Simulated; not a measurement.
# Charge state +2 of Y_i (4-fold void) in YF3 (Pnma), part 2 of 2

Wanted: the geometry of Y_i (4-fold void) at charge +2 in YF3 (Pnma), and the states that it brings. We take a cell of 64 host atoms with 1 Y put in.

Plane-wave PAW DFT, PBEsol; relaxation and single points of a defect supercell at fixed charge in a uniform background.

So far: Set-up; Geometry, PBEsol.

### Step 3. Single point on the relaxed structure

Level of this step: plane-wave PAW DFT, PBEsol; single point of a charged defect supercell on the structure relaxed with PBEsol.

The relaxed structure is kept and the sampling changed to a 2×2×2 shifted mesh. This run also reports how far each state near the gap is spread, and the spin density at the nuclei.

The sampling is now a 2×2×2 shifted mesh.

qp2_M1.point/input.yaml reads:

```yaml
crystal:
  checkpoint: "../qp2_M1.relax.run"
  host: checkpoint
total_charge: 2
basis:
  ecutwfc: 420
  xc_grid: 2
hamiltonian:
  xc: pbesol
kpoints:
  mp_grid: { grid: [2, 2, 2], shift: [0.5, 0.5, 0.5] }
magnetization:
  spin_polarized: true
  initial_magnetization: 1
  spin_locking: { lock_magnetization: hard }
scf:
  occupations: { method: fermi_dirac, width: 0.01 }
  max_iter: 60
output:
  forces: true
  eigenvalues: true
  charged_corrections:
    epsilon: [2.82, 2.74, 2.68]
    static_epsilon: [10.04, 9.91, 15.72]
    defect_position: [0.484622, 0.533681, 0.052539]
  eigenstates: { localisation: true }
  populations: true
  efg: {}
checkpoint:
  read: "../qp2_M1.relax.run"
  write: "../qp2_M1.point.run"
  compress: false
  write_wavefunctions: false
  write_every: 100000
```

Run with:

```console
$ dft run input.yaml --threads 4 --pin off --max-ram 7536MiB --backend cpu --events-out ev --progress --plain --runs-dir out
```

Numbers of over 12 decimals in the logs are rounded to 6 here.

The log of the run:

```text
[...]
crystal.checkpoint: the structure is that of <dir>, a `relax` run, at its step 8: its result, under pbesol at a charge of 2 e; 65 atoms read, 0 with a starting moment; crystal.structure_sha256 for this input is
Y: output.efg is read without spin–orbit coupling, which moves field gradients at and beside such atoms by some per cent and up to a factor of two; PAW files take it under magnetization.noncollinear and magnetization.spin_orbit
[...]
Crystal: 65 atoms, lattice volume = 756.720 Å³
Basis set: ecut = 420 eV, 14795 PW (Γ), exchange–correlation on 128×128×120 points (8 copies of the dense FFT grid, shifted against one another)
Bands: 326, of which v1, the nominal top of the filled ones, is band 261 counted from 1 (260 counted from 0)
Symmetry: 1 space group operations
[...]
k-points: 4 of 8 (time reversal used)
[...]
Stability of the state it starts from, as read at its close in the collinear treatment: not read negative (Ritz values of 1 − χ₀K, real part plus size of imaginary part, from 1.1 to 1.6, by its mixing steps under no symmetry); [...]
Starting moments: Σ|m| = 1 μB on 65 of 65 sites; this step starts from the density that it was given
[...]
iter 1 solved again at ethr=4.99e-8 eV; its pass at ethr=3.10e-3 eV (dr2=2.60e-4 eV) is discarded
[...]
SCF iter   5: F=-103088.144100 eV  HF=-103088.144100 eV  |F-HF|=7.86e-10  |Δ(HF+E_count)|=   1.12e-8  Δρ=6.43e-7 (↑6.43e-7 ↓5.74e-7)  dr2=8.96e-9  dr2_m=2.66e-10  M=1.000 μB ∫|m|=1.031 μB  ethr=8.72e-12  ⟨swp⟩=3.0  Hψ=5483  notcnv=0
SCF 1 converged in 5 iterations: F = -103088.144100 eV  dr2 = 8.96e-9
[...]
SCF converged after 5 iterations
Magnetization: 1.0000 μB (261.0000 up, 260.0000 down)
Absolute magnetization: 1.0349 μB (∫|ρ↑−ρ↓|, with the PAW one-centre terms)
[...]
Per-site moments (μB) at R_I (Å): [(0.000539134, 0.921105), (0.000418269, 0.916801), (6.809143107258431e-5, 0.918926), [... 62 left out ...]
Free energy (F): -103088.144100 eV
[...]
Internal energy: -103088.144100 eV  (E = F + TS)
E sigma→0 (E₀):  -103088.144100 eV
Fermi energy:    12.205527 (↑ 12.336984, ↓ 9.443373) eV
[...]
--- Forces (eV/Å), atoms counted from 1 ---
  atom   1  Y      0.00414397     0.00114659    -0.00562907
  atom   2  Y      0.00009743    -0.00130017     0.00169910
  [... 1 atom left out ...]
  atom   4  Y     -0.00393034    -0.00194418    -0.00040192
  [... 8 atoms left out ...]
  atom  13  F      0.00742601     0.00374269     0.00158676
  [... 1 atom left out ...]
  atom  15  F     -0.00124027     0.00103619     0.00210315
  [... 3 atoms left out ...]
  atom  19  F      0.00187597     0.00485699    -0.00648619
  [... 6 atoms left out ...]
  atom  26  F      0.00105066    -0.00219309    -0.00983280
  [... 6 atoms left out ...]
  atom  33  Y     -0.00373107    -0.00220012    -0.00076225
  [... 13 atoms left out ...]
  atom  47  F      0.00652474    -0.00490153    -0.00208828
  [... 6 atoms left out ...]
  atom  54  F      0.00630579    -0.00276717    -0.00111137
  [... 5 atoms left out ...]
  atom  60  F     -0.00782653    -0.00614985    -0.00288223
  [... 4 atoms left out ...]
  atom  65  Y     -0.00278005     0.00423949     0.01341230
  max |Σ_I F_I| component: 9.40e-6 eV/Å
--- PAW observables at the nuclei: V_zz in 10²¹ V/m², potentials from the cell's mean, atoms counted from 1 ---
  [... 6 lines on atoms farther from the defect left out ...]
  atom   4  Y  V_zz =    +8.123082   η = 0.6335   by run symmetry: allowed
            electrostatic potential = -5715.488910 V   contact ρ = 443145.487898 e/Å³   contact ρ_s (e/Å³): all electrons +3.642353, valence +3.653214
  [... 16 lines on atoms farther from the defect left out ...]
  atom  13  F  V_zz =    -4.787770   η = 0.8473   by run symmetry: allowed
[...]
atom  15  F  V_zz =    -5.009154   η = 0.3871   by run symmetry: allowed
[...]
atom  19  F  V_zz =    +5.746331   η = 0.2673   by run symmetry: allowed
[...]
atom  26  F  V_zz =    +5.706839   η = 0.5363   by run symmetry: allowed
[...]
atom  33  Y  V_zz =    -4.967028   η = 0.9989   by run symmetry: allowed
[...]
atom  47  F  V_zz =    +3.398500   η = 0.1812   by run symmetry: allowed
[...]
atom  54  F  V_zz =    +6.160472   η = 0.3885   by run symmetry: allowed
[...]
atom  60  F  V_zz =    -5.763941   η = 0.1514   by run symmetry: allowed
[...]
atom  65  Y  V_zz =    +9.541777   η = 0.2915   by run symmetry: allowed
[...]
F Makov-Payne    = n/a  (the rows are of the electrons' constant alone; dft place-levels tells what screens the charge)
[...]
--- Band table (eV; the first three rows and the last of 8) ---
[...]
[... further k-points left out ...]
--- Löwdin populations: 65 sites ---
  site symbol       q [e]    m [muB]
     0      Y      9.5898     0.0022
     1      Y      9.6215     0.0012
  [... 1 atom left out ...]
     3      Y      9.7665     0.3152
  [... 8 atoms left out ...]
    12      F      7.3788     0.0043
  [... 1 atom left out ...]
    14      F      7.4153     0.0016
  [... 3 atoms left out ...]
    18      F      7.3885     0.0155
  [... 6 atoms left out ...]
    25      F      7.3784     0.0053
  [... 6 atoms left out ...]
    32      Y      9.6426     0.0018
  [... 13 atoms left out ...]
    46      F      7.3965     0.0104
  [... 6 atoms left out ...]
    53      F      7.3641     0.0023
  [... 5 atoms left out ...]
    59      F      7.4128     0.0084
  [... 4 atoms left out ...]
    64      Y     10.0948     0.4953
  spilling = 0.002647 (of n_electrons = 521.000000)
```

Elapsed: 4.4 min, on 4 threads of Arm Neoverse N1, shared host; peak memory 4.8 GiB.

Reading the cycles: dr2 is the Hartree energy of the density residual (eV), the measure of convergence; HF is the Harris–Foulkes estimate of the energy, which meets the free energy F at convergence.

Under PBEsol at a 2×2×2 shifted mesh the largest force component on this structure is 0.01 eV/Å.

States next to the filling edge at the first k-point, on the run's own zero (eigenstates.tsv). The participation number counts the atoms that a state is spread over, of 65; bands count from 0.

```tsv
spin	band	energy (eV)	occupation	participation	largest share on	share
down	254	5.971	1.00	18.5	F25	0.14
down	255	5.999	1.00	24.6	F18	0.09
down	256	6.004	1.00	17.2	F61	0.14
down	257	6.070	1.00	20.9	F59	0.08
down	258	6.111	1.00	14.4	F20	0.14
down	259	6.121	1.00	14.8	F52	0.13
down	260	12.763	0.00	6.4	Y65	0.29
down	261	13.126	0.00	6.7	Y65	0.34
down	262	13.767	0.00	7.1	Y37	0.32
down	263	13.894	0.00	19.9	Y65	0.11
down	264	14.063	0.00	22.9	Y37	0.14
up	255	5.998	1.00	24.9	F18	0.09
up	256	6.002	1.00	17.3	F61	0.14
up	257	6.069	1.00	20.7	F59	0.09
up	258	6.109	1.00	14.2	F20	0.15
up	259	6.119	1.00	14.1	F52	0.13
up	260	11.648	1.00	5.1	Y65	0.34
up	261	13.023	0.00	6.6	Y65	0.35
up	262	13.310	0.00	5.5	Y37	0.39
up	263	13.760	0.00	15.5	Y4	0.15
up	264	13.993	0.00	10.6	Y4	0.27
up	265	14.044	0.00	13.8	Y37	0.23
```

Under PBEsol at the first k-point of a 2×2×2 shifted mesh, the highest filled state is spin up, spread over 5 of 65 atoms, and the lowest empty one, 1.11 eV above it, is spin down, spread over 6 of 65 atoms.

Löwdin populations of the atoms near the centre, and their excess over far atoms of the same element, which can also hold differences between inequivalent host sites (the log counts sites from 0):

```tsv
atom	distance from the centre (Å)	electrons	excess
Y65	0.25	10.095	0.490
F13	1.98	7.379	-0.030
F19	2.12	7.388	-0.021
F26	2.15	7.378	-0.031
F54	2.21	7.364	-0.045
F15	2.23	7.415	0.006
F47	2.31	7.396	-0.013
F60	2.56	7.413	0.004
```

The largest moments in the atoms' spheres: Y65 0.14, Y4 0.10, Y37 0.03, F19 0.01, F47 0.01, F60 0.01 μB.

Isotropic hyperfine couplings from the contact spin densities (Fermi contact term with core polarisation, no dipolar part), the largest:

```tsv
atom	isotope	distance from the centre (Å)	contact spin density (e/Å³)	A (MHz)
Y65	89Y	0.25	3.99	-130.1
Y4	89Y	2.82	3.64	-118.7
F62	19F	5.35	0.188	117.2
F60	19F	2.56	0.171	106.5
F47	19F	2.31	0.155	96.7
F19	19F	2.12	0.0973	60.7
F10	19F	3.24	0.0816	50.9
F15	19F	2.23	0.0533	33.2
F13	19F	1.98	0.0393	24.5
Y37	89Y	3.49	0.631	-20.6
```

### Step 4. One more run at this charge

The first relaxation is repeated from another random start, with a change in its input.

qp2_M1.try0/input.yaml reads:

```yaml
crystal:
  lattice:
    - [6.33103595, 6.83936158, 0.0]
    - [-6.33103595, 6.83936158, 0.0]
    - [0.0, 0.0, 4.36903083]
  atoms:
    - { symbol: "Y", position: [0.19045052, 0.55954948, 0.93865484] }
    - { symbol: "Y", position: [0.69045052, 0.05954948, 0.93865484] }
    - { symbol: "Y", position: [0.05954948, 0.19045052, 0.43865484] }
    - { symbol: "Y", position: [0.55954948, 0.69045052, 0.43865484] }
    - { symbol: "Y", position: [0.44045052, 0.30954948, 0.56134516] }
    - { symbol: "Y", position: [0.94045052, 0.80954948, 0.56134516] }
    - { symbol: "Y", position: [0.30954948, 0.94045052, 0.06134516] }
    - { symbol: "Y", position: [0.80954948, 0.44045052, 0.06134516] }
    - { symbol: F, position: [0.30095837, 0.13589913, 0.3780092] }
    - { symbol: F, position: [0.80095837, 0.63589913, 0.3780092] }
    - { symbol: F, position: [0.44904163, 0.11410087, 0.8780092] }
    - { symbol: F, position: [0.94904163, 0.61410087, 0.8780092] }
    - { symbol: F, position: [0.36410087, 0.69904163, 0.1219908] }
    - { symbol: F, position: [0.86410087, 0.19904163, 0.1219908] }
    - { symbol: F, position: [0.38589913, 0.55095837, 0.6219908] }
    - { symbol: F, position: [0.88589913, 0.05095837, 0.6219908] }
    - { symbol: F, position: [0.38655222, 0.86344778, 0.58945129] }
    - { symbol: F, position: [0.88655222, 0.36344778, 0.58945129] }
    - { symbol: F, position: [0.36344778, 0.38655222, 0.08945129] }
    - { symbol: F, position: [0.86344778, 0.88655222, 0.08945129] }
    - { symbol: F, position: [0.13655222, 0.11344778, 0.91054871] }
    - { symbol: F, position: [0.63655222, 0.61344778, 0.91054871] }
    - { symbol: F, position: [0.11344778, 0.63655222, 0.41054871] }
    - { symbol: F, position: [0.61344778, 0.13655222, 0.41054871] }
    - { symbol: F, position: [0.11410087, 0.94904163, 0.3780092] }
    - { symbol: F, position: [0.61410087, 0.44904163, 0.3780092] }
    - { symbol: F, position: [0.13589913, 0.80095837, 0.8780092] }
    - { symbol: F, position: [0.63589913, 0.30095837, 0.8780092] }
    - { symbol: F, position: [0.05095837, 0.38589913, 0.1219908] }
    - { symbol: F, position: [0.55095837, 0.88589913, 0.1219908] }
    - { symbol: F, position: [0.19904163, 0.36410087, 0.6219908] }
    - { symbol: F, position: [0.69904163, 0.86410087, 0.6219908] }
  supercell: [1, 1, 2]
  defects:
    - { interstitial: { symbol: "Y", position: [0.484622, 0.533681, 0.052539] } }
total_charge: 2
basis:
  ecutwfc: 420
  xc_grid: 2
hamiltonian:
  xc: pbesol
kpoints:
  mp_grid: { grid: [1, 1, 1], shift: [0.25, 0.25, 0.25] }
magnetization:
  spin_polarized: true
  initial_magnetization: 1
  spin_locking: { lock_magnetization: hard }
scf:
  occupations: { method: cold, width: 0.2 }
  max_iter: 60
output:
  forces: true
  charged_corrections:
    epsilon: [2.82, 2.74, 2.68]
    static_epsilon: [10.04, 9.91, 15.72]
    defect_position: [0.484622, 0.533681, 0.052539]
relax:
  f_tol: 0.02
  max_steps: 40
  random_displacement: { amplitude: 0.05, seed: 9206 }
```

The log of the run:

```text
[...]
Crystal: 65 atoms, lattice volume = 756.720 Å³
Basis set: ecut = 420 eV, 14795 PW (Γ), exchange–correlation on 128×128×120 points (8 copies of the dense FFT grid, shifted against one another)
Bands: 326, of which v1, the nominal top of the filled ones, is band 261 counted from 1 (260 counted from 0)
Symmetry: 1 space group operations
k-points: 1
[...]
Starting moments: Σ|m| = 1 μB on 65 of 65 sites
[...]
SCF iter   1: F=—  HF=-103116.042443 eV  |F-HF|=—  |Δ(HF+E_count)|=         —  Δρ=7.12e-2 (↑6.89e-2 ↓7.12e-2)  dr2=2.81e2  dr2_m=1.07e-1  M=1.000 μB ∫|m|=1.067 μB  β_m=0.30  ethr=3.10e-3  ⟨swp⟩=5.0  Hψ=2454  notcnv=0  defer=26
[...]
spin=Collinear: Kerker preconditioning applied to the charge; magnetization (m = ρ↑ − ρ↓) channel mixes plain (no charge-response kernel on spin).
SCF iter   2: F=—  HF=-103090.502271 eV  |F-HF|=—  |Δ(HF+E_count)|=    2.55e1  S|Δr|=   8.86e-5  Δρ=3.06e-2 (↑3.06e-2 ↓2.88e-2)  dr2=4.35e1  dr2_m=1.67e-1  M=1.000 μB ∫|m|=1.088 μB  β_m=0.36  ethr=3.10e-3  ⟨swp⟩=3.0  Hψ=1258  notcnv=0  defer=113
[...]
SCF iter  13: F=-103076.840789 eV  HF=-103076.840790 eV  |F-HF|=1.15e-7  |Δ(HF+E_count)|=   6.35e-6  S|Δr|=    0.00e0  Δρ=6.05e-6 (↑6.05e-6 ↓6.04e-6)  dr2=7.42e-7  dr2_m=5.51e-9  M=1.000 μB ∫|m|=1.021 μB  ethr=9.40e-10  ⟨swp⟩=3.0  Hψ=1703  notcnv=0
SCF 1 converged in 13 iterations: F = -103076.840789 eV  dr2 = 7.42e-7
[...]
[... 3 atoms left out ...]
  atom  19  F      0.00302964     0.00335871    -0.00181926
  [... 6 atoms left out ...]
  atom  26  F     -0.00067187    -0.00253676    -0.00206351
  [... 6 atoms left out ...]
  atom  33  Y     -0.00636937    -0.00341332     0.00115199
  [... 13 atoms left out ...]
  atom  47  F      0.00279308     0.00218540    -0.00079818
  [... 6 atoms left out ...]
  atom  54  F     -0.00429961    -0.00233959    -0.00524757
  [... 5 atoms left out ...]
  atom  60  F     -0.00412292    -0.00449777    -0.00093204
  [... 4 atoms left out ...]
  atom  65  Y      0.00350536    -0.00471140     0.00270375
  max |Σ_I F_I| component: 2.21e-5 eV/Å
[...]
--- Band table (eV) ---
[...]
--- Relaxed structure (9 steps of the walk, 9 accepted, 0 SCFs on fresh bases) ---
  F+E_penalty+E_count = -103088.14214126 eV   max|allowed force component| = 8.722e-3 eV/Å
  beside F it holds: electron-count term
  atoms:
    - { symbol: Y, position: [0.184322, 0.560146, 0.459640] }
    - { symbol: Y, position: [0.702268, 0.063331, 0.472941] }
    [... 1 atom left out ...]
    - { symbol: Y, position: [0.549779, 0.733930, 0.279983] }
[...]
- { symbol: F, position: [0.342455, 0.702490, 0.057696] }
    [... 1 atom left out ...]
    - { symbol: F, position: [0.399070, 0.542021, 0.289894] }
[...]
- { symbol: F, position: [0.331360, 0.379793, 0.065224] }
[...]
- { symbol: F, position: [0.631220, 0.411614, 0.201340] }
[...]
- { symbol: Y, position: [0.167269, 0.563327, 0.949102] }
    [... 13 atoms left out ...]
    - { symbol: F, position: [0.387495, 0.562330, 0.809319] }
    [... 6 atoms left out ...]
    - { symbol: F, position: [0.670314, 0.606720, 0.921277] }
    [... 5 atoms left out ...]
    - { symbol: F, position: [0.629277, 0.313109, 0.940462] }
    [... 4 atoms left out ...]
    - { symbol: Y, position: [0.497379, 0.518410, 0.031657] }
[key lines of the parts left out:]
SCF converged after 7 iterations
Magnetization: 1.0000 μB (261.0000 up, 260.0000 down)
Free energy (F): -103088.142141 eV
Fermi energy:    12.323107 (↑ 12.452224, ↓ 9.562776) eV
```

Run time: 7.5 min. Hardware: 4 threads; peak memory 2.7 GiB; 30 min of CPU time.

What was changed: wide smearing. The energy moves by 0.1 meV alone, so this change doesn't matter here.

### Step 5. Results

```json
{
 "charge": "+2",
 "total moment": "1.00 μB, locked in the input",
 "energy gained in the first finished relaxation of this state as set up": "11.96 eV, from the start as set up",
 "largest displacement from the places given at the start": "0.67 Å",
 "neighbours of Y65": "F 2.10, F 2.11, F 2.13, F 2.17, F 2.22, F 2.33 Å",
 "highest filled state at the first k-point": "spin up, spread over 5 of 65 atoms",
 "lowest empty state at the first k-point": "1.11 eV above it, spin down, spread over 6 of 65 atoms",
 "largest contact hyperfine coupling": "-130 MHz (89Y, Y65)"
}
```

**Reading.** At charge +2 the cell relaxes by 11.96 eV from its start (a figure that depends in part on that start) in its first finished relaxation; after the last one (PBEsol) atoms stand up to 0.67 Å from the places given at the start; at the first k-point the highest filled state is spread over 5 of 65 atoms and the lowest empty one lies 1.11 eV above it. The energy fell by 11.964 eV from the randomly displaced start; against the sites as typed, Y4 ends farthest off, by 0.67 Å, once the mean shift is taken out. Keep in mind: the images are only 8.7 Å apart; PBEsol makes the gap too small and tends to spread out bound carriers.

[Logs are printed without paths, hosts, clocks, repeated set-up lines and the standing remarks that a program may print on its own settings, such as how far it seeks lower states.]

[Hosts, paths, dates, database ids (printed as entryN), source tags and the programs' standing remarks are cut or masked in the printed files.]

[A defect's name tells the site on which it was built; relaxed atoms can leave that site.]

[For some hosts the program warned that the k-mesh of the response run may be too coarse for force constants and the static dielectric constant; such warnings are not shown here.]
